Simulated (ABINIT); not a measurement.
**Quasiparticle gap of CaH2O2 (C2) in ABINIT**

How does a plane-wave GW calculation on CaH2O2 (C2) run from the first input to the gap?

Program: ABINIT 10.8.3. Level of theory: LDA and many-body steps on it, plane waves. Results are calculated unless marked as measured.

## Step 1: Set-up

Symmetry: C2, No. 5, monoclinic system. Conventional cell: a = 6.317 Å, b = 3.591 Å, c = 5.011 Å, α = 90.00°, β = 97.25°, γ = 90.00°. Nearest to Ca lie 6 O at 2.38 to 2.39 Å. H has 1 O at 0.98 Å nearest. O has 2 H at 0.98 to 2.33 Å and 3 Ca at 2.38 to 2.39 Å nearest. Farther neighbours and most contacts between anions are not listed.

The cell and positions are those that the Materials Project relaxed with its own functionals (PBE, PBE+U or r2SCAN), kept fixed.

## Step 2: Ground state

This step: ABINIT 10.8.3; DFT, LDA, plane waves, norm-conserving pseudopotentials.

The ground-state density comes first.

Input file run.abi:

```
acell 3*1.0 Angstrom
rprim 
  3.158491000000 -1.795717000000 -0.000000000000
  3.158491000000 1.795717000000 -0.000000000000
  -0.632559000000 -0.000000000000 4.971124000000
ntypat 3
znucl 20 1 8
natom 5
typat 1 2 2 3 3
xred 
  0.945035000000 0.054965000000 0.000000000000
  0.146910000000 0.430865000000 0.583473000000
  0.569135000000 0.853090000000 0.416527000000
  0.254064000000 0.361237000000 0.769702000000
  0.638763000000 0.745936000000 0.230298000000
pp_dirpath "pseudos"
pseudos "Ca.upf, H.upf, O.upf"
ecut 36
ngkpt 6 6 4
nshiftk 1
shiftk 0 0 0
kptopt 1
chksymbreak 0
nband 18
occopt 1
tolvrs 1e-10
nstep 60
prtwf 0
optforces 0
optstress 0
indata_prefix "in"
outdata_prefix "out"
tmpdata_prefix "tmp"
```

Command:

```sh
$ OMP_NUM_THREADS=1 mpirun -n 4 abinit run.abi > log
```

Numbers of over 12 decimals in the logs are rounded to 6 here.

The log of the run:

```text
.Version 10.8.3 of ABINIT. v10.8.2 released Aug 2026.

 Symmetries : space group C2 (#  5); Bravais mC (1-face-center monocl.)
================================================================================
 Values of the parameters that define the memory need of the present run
     intxc =       0    ionmov =       0      iscf =       7    lmnmax =       6
     lnmax =       6     mgfft =      54  mpssoang =       3    mqgrid =    3001
     natom =       5  nloc_mem =       1    nspden =       1   nspinor =       1
    nsppol =       1      nsym =       2    n1xccc =    2501    ntypat =       3
    occopt =       1   xclevel =       1
-    mband =          18        mffmem =           1         mkmem =          12
       mpw =        3946          nfft =       86400          nkpt =          47
================================================================================
  Rough estimation (10% accuracy) of disk space for files :
================================================================================

--------------------------------------------------------------------------------
------------- Echo of variables that govern the present computation ------------
--------------------------------------------------------------------------------
 -outvars: echo values of preprocessed input variables --------
            acell      1.8897261259E+00  1.8897261259E+00  1.8897261259E+00 Bohr

      chksymbreak           0
             ecut      3.60000000E+01 Hartree
-          fftalg         312

              ixc       -1012
              kpt      0.00000000E+00  0.00000000E+00  0.00000000E+00
                       1.66666667E-01  0.00000000E+00  0.00000000E+00
                       3.33333333E-01  0.00000000E+00  0.00000000E+00
                       5.00000000E-01  0.00000000E+00  0.00000000E+00
                       1.66666667E-01  1.66666667E-01  0.00000000E+00
                       3.33333333E-01  1.66666667E-01  0.00000000E+00
                       5.00000000E-01  1.66666667E-01  0.00000000E+00
                      -3.33333333E-01  1.66666667E-01  0.00000000E+00
                      -1.66666667E-01  1.66666667E-01  0.00000000E+00
   [... 36 further rows ...]
                      -3.33333333E-01  3.33333333E-01  5.00000000E-01
                       5.00000000E-01  5.00000000E-01  5.00000000E-01
         kptrlatt        6    0    0      0    6    0      0    0    4
          kptrlen      3.78792420E+01
P           mkmem          12
            natom           5
            nband          18
            ngfft          40      40      54
             nkpt          47
            nstep          60
             nsym           2
           ntypat           3
              occ      2.000000  2.000000  2.000000  2.000000  2.000000  2.000000
                       2.000000  2.000000  2.000000  2.000000  2.000000  2.000000
                       0.000000  0.000000  0.000000  0.000000  0.000000  0.000000
        optforces           0
        optstress           0
            prtwf           0
            rprim      3.1584910000E+00 -1.7957170000E+00 -0.0000000000E+00
[...]
spgroup           5

           tolvrs      1.00000000E-10

             xred      9.4503500000E-01  5.4965000000E-02  0.0000000000E+00
[...]
znucl       20.00000    1.00000    8.00000

================================================================================

 chkinp: Checking input parameters for consistency.

================================================================================
== DATASET  1 ==================================================================
-   mpi_nproc: 4, omp_nthreads: 1 (-1 if OMP is not activated)

--- !DatasetInfo
iteration_state: {dtset: 1, }
dimensions: {natom: 5, nkpt: 47, mband: 18, nsppol: 1, nspinor: 1, nspden: 1, mpw: 3946, }
cutoff_energies: {ecut:  36.0, pawecutdg:  -1.0, }
electrons: {nelect:   2.40000000E+01, charge:   0.00000000E+00, occopt:   1.00000000E+00, tsmear:   1.00000000E-02, }

 Real(R)+Recip(G) space primitive vectors, cartesian coordinates (Bohr,Bohr^-1):
 R(1)=  5.9686830 -3.3934133  0.0000000  G(1)=  0.0837706 -0.1473443  0.0106595
 R(2)=  5.9686830  3.3934133  0.0000000  G(2)=  0.0837706  0.1473443  0.0106595
 R(3)= -1.1953633  0.0000000  9.3940629  G(3)=  0.0000000  0.0000000  0.1064502
 Unit cell volume ucvol=  3.8053861E+02 bohr^3
 Angles (23,13,12)=  9.62999696E+01  9.62999696E+01  5.92396100E+01 degrees

 getcut: wavevector=  0.0000  0.0000  0.0000  ngfft=  40  40  54
         ecut(hartree)=     36.000   => boxcut(ratio)=   2.11131

--- Pseudopotential description ------------------------------------------------
- Ca Generated using ONCVPSP code by D. R. Hamann
- 20.00000  10.00000  180309                  znucl, zion, pspdat
12 -1012 2 -1 1724                            pspcod,pspxc,lmax,lloc,mmax
     nproj     2     2     2
  pspatm : epsatm=   12.51424511
         --- l  ekb(1:nproj) -->
[...]
pspatm: atomic psp has been read  and splines computed

- H Generated using ONCVPSP code by D. R. Hamann
-  1.00000   1.00000  180309                  znucl, zion, pspdat
12 -1012 1 -1 1180                            pspcod,pspxc,lmax,lloc,mmax
     nproj     2     1     0
  pspatm : epsatm=    0.35439867
         --- l  ekb(1:nproj) -->
[...]
1   -0.275071
 pspatm: atomic psp has been read  and splines computed

- O Generated using ONCVPSP code by D. R. Hamann
-  8.00000   6.00000  201201                  znucl, zion, pspdat
12 -1012 2 -1 926                             pspcod,pspxc,lmax,lloc,mmax
     nproj     2     2     1
  pspatm : epsatm=    6.27558587
         --- l  ekb(1:nproj) -->
[...]
2   -1.033686
 pspatm: atomic psp has been read  and splines computed

   6.18581140E+02                                ecore*ucvol(ha*bohr**3)
--------------------------------------------------------------------------------

_setup2: Arith. and geom. avg. npw (full set) are    3926.285    3926.276

================================================================================

--- !BeginCycle
iteration_state: {dtset: 1, }
solver: {iscf: 7, nstep: 60, nline: 4, wfoptalg: 0, }
tolerances: {tolvrs: 1.00E-10, }

     iter   Etot(hartree)      deltaE(h)  residm     vres2
 ETOT  1  -72.742846299484    -7.274E+01 7.476E-02 1.158E+03
 ETOT  2  -72.621917195698     1.209E-01 3.686E-02 1.295E+03
 ETOT  3  -73.022333665196    -4.004E-01 7.843E-03 4.501E+01
 ETOT  4  -73.030140407402    -7.807E-03 4.560E-03 1.147E+00
 ETOT  5  -73.030183565642    -4.316E-05 1.364E-03 1.086E-01
 ETOT  6  -73.030206612377    -2.305E-05 2.138E-03 4.059E-03
 ETOT  7  -73.030206839266    -2.269E-07 1.121E-03 1.548E-04
 ETOT  8  -73.030206861114    -2.185E-08 2.193E-03 9.378E-06
 ETOT  9  -73.030206862195    -1.080E-09 1.164E-03 2.351E-06
 ETOT 10  -73.030206862582    -3.878E-10 1.479E-03 8.101E-08
 ETOT 11  -73.030206862605    -2.264E-11 7.634E-04 1.304E-09
 ETOT 12  -73.030206862604     9.379E-13 7.390E-04 8.881E-11

 At SCF step   12       vres2   =  8.88E-11 < tolvrs=  1.00E-10 =>converged.

--- !ResultsGS
iteration_state: {dtset: 1, }
comment   : Summary of ground state results
lattice_vectors:
- [  5.9686830,  -3.3934133,  -0.0000000, ]
- [  5.9686830,   3.3934133,  -0.0000000, ]
- [ -1.1953633,  -0.0000000,   9.3940629, ]
lattice_lengths: [   6.86589,    6.86589,    9.46981, ]
lattice_angles: [ 96.300,  96.300,  59.240, ] # degrees, (23, 13, 12)
lattice_volume:   3.8053861E+02
convergence: {deltae:  9.379E-13, res2:  8.881E-11, residm:  7.390E-04, diffor:  0.000E+00, }
etotal    :  -7.30302069E+01
entropy   :   0.00000000E+00
fermie    :   1.58557734E-02
cartesian_stress_tensor: null
pressure_GPa: null
xred      :
- [  9.4504E-01,   5.4965E-02,   0.0000E+00, Ca]
- [  1.4691E-01,   4.3087E-01,   5.8347E-01,  H]
- [  5.6913E-01,   8.5309E-01,   4.1653E-01,  H]
- [  2.5406E-01,   3.6124E-01,   7.6970E-01,  O]
- [  6.3876E-01,   7.4594E-01,   2.3030E-01,  O]
cartesian_forces: null
force_length_stats: {min: null, max: null, mean: null, }

 Integrated electronic density in atomic spheres:
 ------------------------------------------------
 Atom  Sphere_radius  Integrated_density
[...]
================================================================================

 ----iterations are completed or convergence reached----

 Mean square residual over all n,k,spin=   59.455E-07; max=  73.900E-05
 reduced coordinates (array xred) for    5 atoms
       0.945035000000      0.054965000000      0.000000000000
       0.146910000000      0.430865000000      0.583473000000
       0.569135000000      0.853090000000      0.416527000000
       0.254064000000      0.361237000000      0.769702000000
       0.638763000000      0.745936000000      0.230298000000
 rms dE/dt=  0.0000E+00; max dE/dt=  0.0000E+00; dE/dt below (all hartree)
    1       0.000000000000      0.000000000000      0.000000000000
    2       0.000000000000      0.000000000000      0.000000000000
    3       0.000000000000      0.000000000000      0.000000000000
    4       0.000000000000      0.000000000000      0.000000000000
    5       0.000000000000      0.000000000000      0.000000000000

 cartesian coordinates (angstrom) at end:
    1      3.158491    -1.598314     0.000000
    2      1.455816     0.509903     2.900517
    3      4.228607     0.509903     2.070607
    4      1.456541     0.192452     3.826284
    5      4.227882     0.192452     1.144840
 length scales=  1.889726125908  1.889726125908  1.889726125908 bohr
              =  1.000000000000  1.000000000000  1.000000000000 angstroms
 prteigrs : about to open file out_EIG
 Fermi (or HOMO) energy (hartree) =   0.01586   Average Vxc (hartree)=  -0.34946
 Eigenvalues (hartree) for nkpt=  47  k points:
 kpt#   1, nband= 18, wtk=  0.00694, kpt=  0.0000  0.0000  0.0000 (reduced coord)
  -1.33268   -0.66068   -0.63972   -0.63966   -0.60512   -0.56371   -0.17938   -0.10903
  -0.01962   -0.01821    0.01305    0.01387    0.16039    0.29081    0.29932    0.30308
   0.32950    0.36482
 prteigrs : prtvol=0 or 1, do not print more k-points.

--- !EnergyTerms
iteration_state     : {dtset: 1, }
comment             : Components of total free energy in Hartree
kinetic             :  3.65696638772858E+01
hartree             :  2.11990535102552E+01
xc                  : -1.62474773815717E+01
Ewald energy        : -4.48225895556403E+01
psp_core            :  1.62554105646061E+00
local_psp           : -6.89188634889338E+01
non_local_psp       : -2.43553488045999E+00
total_energy        : -7.30302068626042E+01
total_energy_eV     : -1.98725316656221E+03
band_energy         : -9.57937874536972E+00

== END DATASET(S) ==============================================================
================================================================================

 -outvars: echo values of variables after computation  --------
           etotal     -7.3030206863E+01
            nband          18
             nkpt          47
          spgroup           5
 [... the other variables as echoed above ...]

 Calculation completed.
```

It took 38 s on 4 MPI ranks of Arm Neoverse V1, shared host; peak memory 0.35 GiB.

Numbers from this step:

```yaml
total_energy: -1987.2532 eV
gap: 3.933 eV
k_of_the_valence_top: 0, 0, 0.5
k_of_the_conduction_bottom: 0, 0, 0
least_direct_gap: 3.987 eV
```

The gap is indirect, with the least direct gap 0.05 eV higher.

[end of part 1 of 3]

[Paths, hosts, dates, memory and timing lines, banners, echoed tables and standing remarks are left out of the program output.]

[Logs are printed without paths, hosts, clocks, repeated set-up lines and the standing remarks that a program may print on its own settings, such as how far it seeks lower states.]

[Runs of the session that timed out or met a known fault of the program may be left out.]

[Hosts, paths, dates, database ids (printed as entryN), source tags and the programs' standing remarks are cut or masked in the printed files.]

[G0W0 gaps are taken among the corrected bands and points alone; a level outside them can change the order at an edge.]

[Where the unnamed code stands beside ABINIT at settings called matched, ABINIT's density can come from a denser mesh and the files from another edition; pairs whose starting gaps differed by over 0.03 eV were left out, so agreement reads better than it is.]
